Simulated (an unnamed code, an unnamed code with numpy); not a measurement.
# SiC (Moissanite 3C) under uniaxial strain along [110], part 3 of 3

How do the gap, the valleys and the masses of SiC (Moissanite 3C) change under stress along [110]? The cell was relaxed beforehand at this level; its volume lies 0.1 % under that of the starting entry.

unnamed code; DFT r2SCAN, scalar-relativistic, plane waves, PAW; PAW set soft_1.

So far, gap on the ground-state mesh (eV): step 2 (tighter thresholds) 1.71; step 8 (band edges, strain +0.5 %) 1.66; step 12 (band edges, strain +1 %) 1.62; step 14 (band edges, strain -1.5 %) 1.55; step 16 (band edges, strain +1.5 %) 1.57.

**18. Band edges, strain -2 %**

Input file input.yaml:

```yaml
crystal:
  lattice:
    - [-0.0204047254, 2.1551694201, 2.1931435871]
    - [2.1551694201, -0.0204047254, 2.1931435871]
    - [2.1347646947, 2.1347646947, 0.0]
  atoms:
    - { symbol: Si, position: [0.0008839469, 0.0008839469, -0.0008839469] }
    - { symbol: C, position: [0.7491160531, 0.7491160531, 0.7508839469] }
kpoints:
  mp_grid: { grid: [8, 8, 8] }
hamiltonian:
  xc: r2scan
  pseudopotentials: { kind: paw, paw: { folder: soft_1 } }
scf:
  occupations: { method: gaussian, width: 0.01 }
  n_extra_bands: 8
output:
  eigenvalues: true
  eigenstates:
    kpoints:
      - [0.0, 0.5, 0.5]
      - [-2.598e-05, 0.502744047, 0.502718067]
      - [0.002744047, 0.49997402, 0.502718067]
      - [0.002792397, 0.502792397, 0.5]
      - [0.001921963, 0.501921963, 0.503843927]
      - [-0.001958705, 0.501958705, 0.5]
      - [0.001956152, 0.503914857, 0.501921963]
      - [-0.001992894, 0.499965811, 0.501921963]
      [... 151 more points cut here ...]
checkpoint:
  read: start.run
  write: ck
  compress: false
  write_wavefunctions: false
  write_every: 100000
```

On the command line:

```sh
> dft run input.yaml --threads 4 --pin off --max-ram 9216MiB --backend cpu --events-out ev --progress --plain --runs-dir out
```

Numbers of over 12 decimals in the logs are rounded to 6 here.

Log:

```text
[...]
Crystal: 2 atoms, lattice volume = 20.371 Å³
Basis set: ecut = 500 eV, 531 PW (Γ), exchange–correlation on 96×96×96 points (64 copies of the dense FFT grid, shifted against one another)
Bands: 12, of which v1, the nominal top of the filled ones, is band 4 counted from 1 (3 counted from 0)
Symmetry: 4 space group operations
[...]
k-points: 95 of 512 (time reversal used)
[...]
Fermi energy:    10.459615 eV
[...]
--- Band table (eV; the first three rows and the last of 95) ---
  k-point 0: bands = [-6.7483, 9.4760, 9.5069, 9.7101, 16.4487, 17.2907, 17.6524, 17.7315, ... 4 higher]
  k-point 1: bands = [-6.4242, 8.0960, 9.3068, 9.3223, 16.5864, 17.7023, 17.9612, 18.4167, ... 4 higher]
  k-point 2: bands = [-5.4780, 5.1498, 8.8390, 8.9058, 16.1117, 18.0668, 18.0731, 19.9415, ... 4 higher]
  k-point 94: bands = [-1.6820, 1.3043, 6.1514, 6.5078, 11.3587, 14.6793, 24.8738, 24.9221, ... 4 higher]
[key lines of the parts left out:]
SCF converged after 2 iterations
Free energy (F): -891.316200 eV
```

The job ended after 3.2 s (4 threads of Intel Xeon at 2.70GHz, shared host; peak memory 0.36 GiB; 11 s of CPU time).

Principal masses from central differences at 0.008 and 0.03 1/Å; none where several bands meet, where no mass tensor could be fitted or where the gap at the point is too small for a parabola. Band extrema:

```tsv
band	point	k1	k2	k3	valleys in the zone	degeneracy	E - E_VBM (eV)	direct gap there (eV)	m1 (m_e)	m2 (m_e)	m3 (m_e)	DOS mass of one valley (m_e)	conductivity mass (m_e)	non-parabolicity (1/eV)
conduction	X	0	0.5	0.5	2	1	1.499	5.065	0.224	0.23	0.627	0.318	0.288	-
conduction	X	0.5	0.5	0	1	1	1.649	4.851	0.2	0.247	0.657	0.319	0.284	-
valence	Γ	0	0	0	1	1	0	6.739	0.225	0.601	17.2	1.32	0.486	-
```

The gap is 1.499 eV, -211 meV against the first member of the series.

**19. Cell, strain +2 %**

The cell differs from the one that the last finished run ended in (a 3.075 → 3.086 Å, b 3.075 → 3.086 Å, c 3.019 → 3.142 Å, α 60.6 → 59.4°, β 60.6 → 59.4°).

input.yaml, the sections that differ from step 18:

```yaml
crystal:
  lattice:
    - [0.0204433764, 2.2014545712, 2.16312894]
    - [2.2014545712, 0.0204433764, 2.16312894]
    - [2.2218979475, 2.2218979475, 0.0]
  atoms:
    - { symbol: Si, position: [0.0, 0.0, 0.0] }
    - { symbol: C, position: [0.75, 0.75, 0.75] }
scf:
  occupations: { method: gaussian, width: 0.02 }
output:
  forces: true
  stress: true
  eigenvalues: true
relax:
  adjacent_minimum: "off"
  f_tol: 0.001
  max_steps: 60
# kpoints, hamiltonian: as in step 18
# checkpoint: removed
```

Log:

```text
[...]
Crystal: 2 atoms, lattice volume = 20.965 Å³
Basis set: ecut = 500 eV, 535 PW (Γ), exchange–correlation on 96×96×96 points (64 copies of the dense FFT grid, shifted against one another)
Bands: 8, of which v1, the nominal top of the filled ones, is band 4 counted from 1 (3 counted from 0)
Symmetry: 4 space group operations
[...]
0.000000       0.000000      -0.004296
  P = ⅓ Tr σ = -3.0923 GPa (-30.923 kbar)
--- Band table (eV; the first three rows and the last of 95) ---
[...]
--- Relaxed structure (4 steps of the walk, 4 accepted, 0 SCFs on fresh bases) ---
  F+E_penalty+E_count = -891.31719926 eV   max|allowed force component| = 3.064e-4 eV/Å
  atoms:
    - { symbol: Si, position: [-0.000778873, -0.000778873, 0.000778873] }
    - { symbol: C, position: [0.750779, 0.750779, 0.749221] }
[key lines of the parts left out:]
SCF converged after 2 iterations
Free energy (F): -891.317199 eV
Fermi energy:    10.038874 eV
```

The job ended after 6.2 s (4 threads; peak memory 0.42 GiB; 20 s of CPU time).

With a free strain of +0.12 % and -0.70 %, built into this cell, the stress on the free axes is gone.

**20. Band edges, strain +2 %**

Input file input.yaml:

```yaml
crystal:
  lattice:
    - [0.0204433764, 2.2014545712, 2.16312894]
    - [2.2014545712, 0.0204433764, 2.16312894]
    - [2.2218979475, 2.2218979475, -1.0e-10]
  atoms:
    - { symbol: Si, position: [-0.0007788728, -0.0007788728, 0.0007788728] }
    - { symbol: C, position: [0.7507788728, 0.7507788728, 0.7492211272] }
kpoints:
  mp_grid: { grid: [8, 8, 8] }
hamiltonian:
  xc: r2scan
  pseudopotentials: { kind: paw, paw: { folder: soft_1 } }
scf:
  occupations: { method: gaussian, width: 0.01 }
  n_extra_bands: 8
output:
  eigenvalues: true
  eigenstates:
    kpoints:
      - [0.0, 0.5, 0.5]
      - [2.6029e-05, 0.502802979, 0.502829008]
      - [0.002802979, 0.500026029, 0.502829008]
      - [0.002754181, 0.502754181, 0.5]
      - [0.002000411, 0.502000411, 0.504000822]
      - [-0.0019636, 0.5019636, 0.5]
      - [0.001965906, 0.503929506, 0.502000411]
      - [-0.001929095, 0.500034505, 0.502000411]
      [... 151 more points cut here ...]
checkpoint:
  read: start.run
  write: ck
  compress: false
  write_wavefunctions: false
  write_every: 100000
```

Log:

```text
[...]
Crystal: 2 atoms, lattice volume = 20.965 Å³
Basis set: ecut = 500 eV, 535 PW (Γ), exchange–correlation on 96×96×96 points (64 copies of the dense FFT grid, shifted against one another)
Bands: 12, of which v1, the nominal top of the filled ones, is band 4 counted from 1 (3 counted from 0)
Symmetry: 4 space group operations
[...]
k-points: 95 of 512 (time reversal used)
[...]
Fermi energy:    10.038874 eV
[...]
--- Band table (eV; the first three rows and the last of 95) ---
  k-point 0: bands = [-6.8795, 9.0843, 9.2458, 9.2803, 15.7436, 16.7686, 16.9976, 17.1709, ... 4 higher]
  k-point 1: bands = [-6.5718, 7.5817, 9.0265, 9.0329, 16.1705, 17.1911, 17.4559, 17.5025, ... 4 higher]
  k-point 2: bands = [-5.6752, 4.6742, 8.5792, 8.6556, 15.7324, 17.6005, 17.6549, 19.1592, ... 4 higher]
  k-point 94: bands = [-1.7649, 1.3361, 5.6018, 5.9240, 10.7975, 13.7839, 24.0439, 24.1144, ... 4 higher]
[key lines of the parts left out:]
SCF converged after 2 iterations
Free energy (F): -891.317199 eV
```

The job ended after 3.5 s (4 threads; peak memory 0.37 GiB).

Principal masses from central differences at 0.008 and 0.03 1/Å; none where several bands meet, where no mass tensor could be fitted or where the gap at the point is too small for a parabola; none for the valence maximum, since another band lies close below it and the curvature changes within a few kT or between the two step lengths. Band extrema:

```tsv
band	point	k1	k2	k3	valleys in the zone	degeneracy	E - E_VBM (eV)	direct gap there (eV)	m1 (m_e)	m2 (m_e)	m3 (m_e)	DOS mass of one valley (m_e)	conductivity mass (m_e)	non-parabolicity (1/eV)
conduction	X	0	0.5	0.5	2	1	1.698	5.009	0.222	0.228	0.656	0.321	0.288	-
conduction	X	0.5	0.5	0	1	1	1.517	4.873	0.208	0.26	0.626	0.324	0.293	-
valence	Γ	0	0	0	1	1	0	6.463	-	-	-	-	-	-
```

The gap is 1.517 eV, -193 meV against the first member of the series.

**21. The series**

This step: DFT r2SCAN, scalar-relativistic, plane waves, PAW; PAW set soft_1 (unnamed code with numpy post-processing).

Strain along 110 imposed, the two axes across it free; first free axis [1-10], second 001. Series, by row:

```tsv
imposed strain	strain of the first free axis	strain of the second free axis	pressure (GPa)	volume (Å³/atom)	gap (eV)	VBM	CBM	electron conductivity mass (m_e)	hole conductivity mass (m_e)	next valence level below the top (eV)	next conduction valley above the bottom (eV)
-0.02	-0.00127	0.0068	3.45	10.19	1.499	Γ	X (0,0.5,0.5)	0.288	0.486	-	0.1495
-0.015	-9.50e-4	0.00512	2.55	10.22	1.555	Γ	X (0,0.5,0.5)	0.288	0.483	-	0.1152
-0.01	-6.40e-4	0.00343	1.68	10.26	1.609	Γ	X (0,0.5,0.5)	0.288	0.481	0.0962	0.0789
-0.005	-3.20e-4	0.00171	0.83	10.3	1.66	Γ	X (0,0.5,0.5)	0.288	0.479	0.0468	0.0404
0	0	0	0	10.34	1.71	Γ	X (0,-0.5,-0.5)	0.288	0.527	-	-
0.005	3.20e-4	-0.00171	-0.81	10.37	1.664	Γ	X (0.5,0.5,0)	0.289	-	0.0082	0.0423
0.01	6.20e-4	-0.00348	-1.59	10.41	1.616	Γ	X (0.5,0.5,0)	0.29	-	0.0168	0.0868
0.015	9.30e-4	-0.00523	-2.35	10.45	1.567	Γ	X (0.5,0.5,0)	0.291	-	0.0255	0.1329
0.02	0.00123	-0.00698	-3.09	10.48	1.517	Γ	X (0.5,0.5,0)	0.293	-	0.0345	0.1809
```

**22. Outcome**

```json
{"strain -2 %": "gap 1.499 eV, electron conductivity mass 0.288 mₑ", "strain -1.5 %": "gap 1.555 eV, electron conductivity mass 0.288 mₑ", "strain -1 %": "gap 1.609 eV, electron conductivity mass 0.288 mₑ", "strain -0.5 %": "gap 1.660 eV, electron conductivity mass 0.288 mₑ", "strain +0 %": "gap 1.710 eV, electron conductivity mass 0.288 mₑ", "strain +0.5 %": "gap 1.664 eV, electron conductivity mass 0.289 mₑ", "strain +1 %": "gap 1.616 eV, electron conductivity mass 0.29 mₑ", "strain +1.5 %": "gap 1.567 eV, electron conductivity mass 0.291 mₑ", "strain +2 %": "gap 1.517 eV, electron conductivity mass 0.293 mₑ"}
```

In words: Under compression the gap changes by -106 meV for each per cent of compression (line through 5 points, worst residual 2 meV). Under tension the gap changes by -97 meV for each per cent of tension (line through 5 points, worst residual 1 meV). At small strain [1-10] responds with 0.06 times the imposed strain, and [001] with -0.34 times. The strain splits the valence top: the next level lies 96 meV below it at -1 % and 17 meV below it at +1 %. Without spin–orbit coupling, spacings that are not well above its splitting, and the hole masses, are not those of the real crystal. The structure type is kept, and no dislocations or phase changes relieve the strain. Valleys keep the names that they have in the unstrained crystal. The electron mass in the table averages three directions; which valleys are lowest decides the masses in and across the plane. Masses in the series are curvatures where the edge is a single band and thermal averages where it is degenerate or crowded, so they are not all alike in kind. Semilocal functionals usually give gaps that are too small, and light masses that are too light along with them. The PAW files were made for PBE, whichever functional acts on the valence electrons.

[Launcher and loader lines and one remark on files are left out of these logs.]

[Logs are printed without paths, hosts, clocks, repeated set-up lines and the standing remarks that a program may print on its own settings, such as how far it seeks lower states.]

[Hosts, paths, dates, database ids (printed as entryN), source tags and the programs' standing remarks are cut or masked in the printed files.]
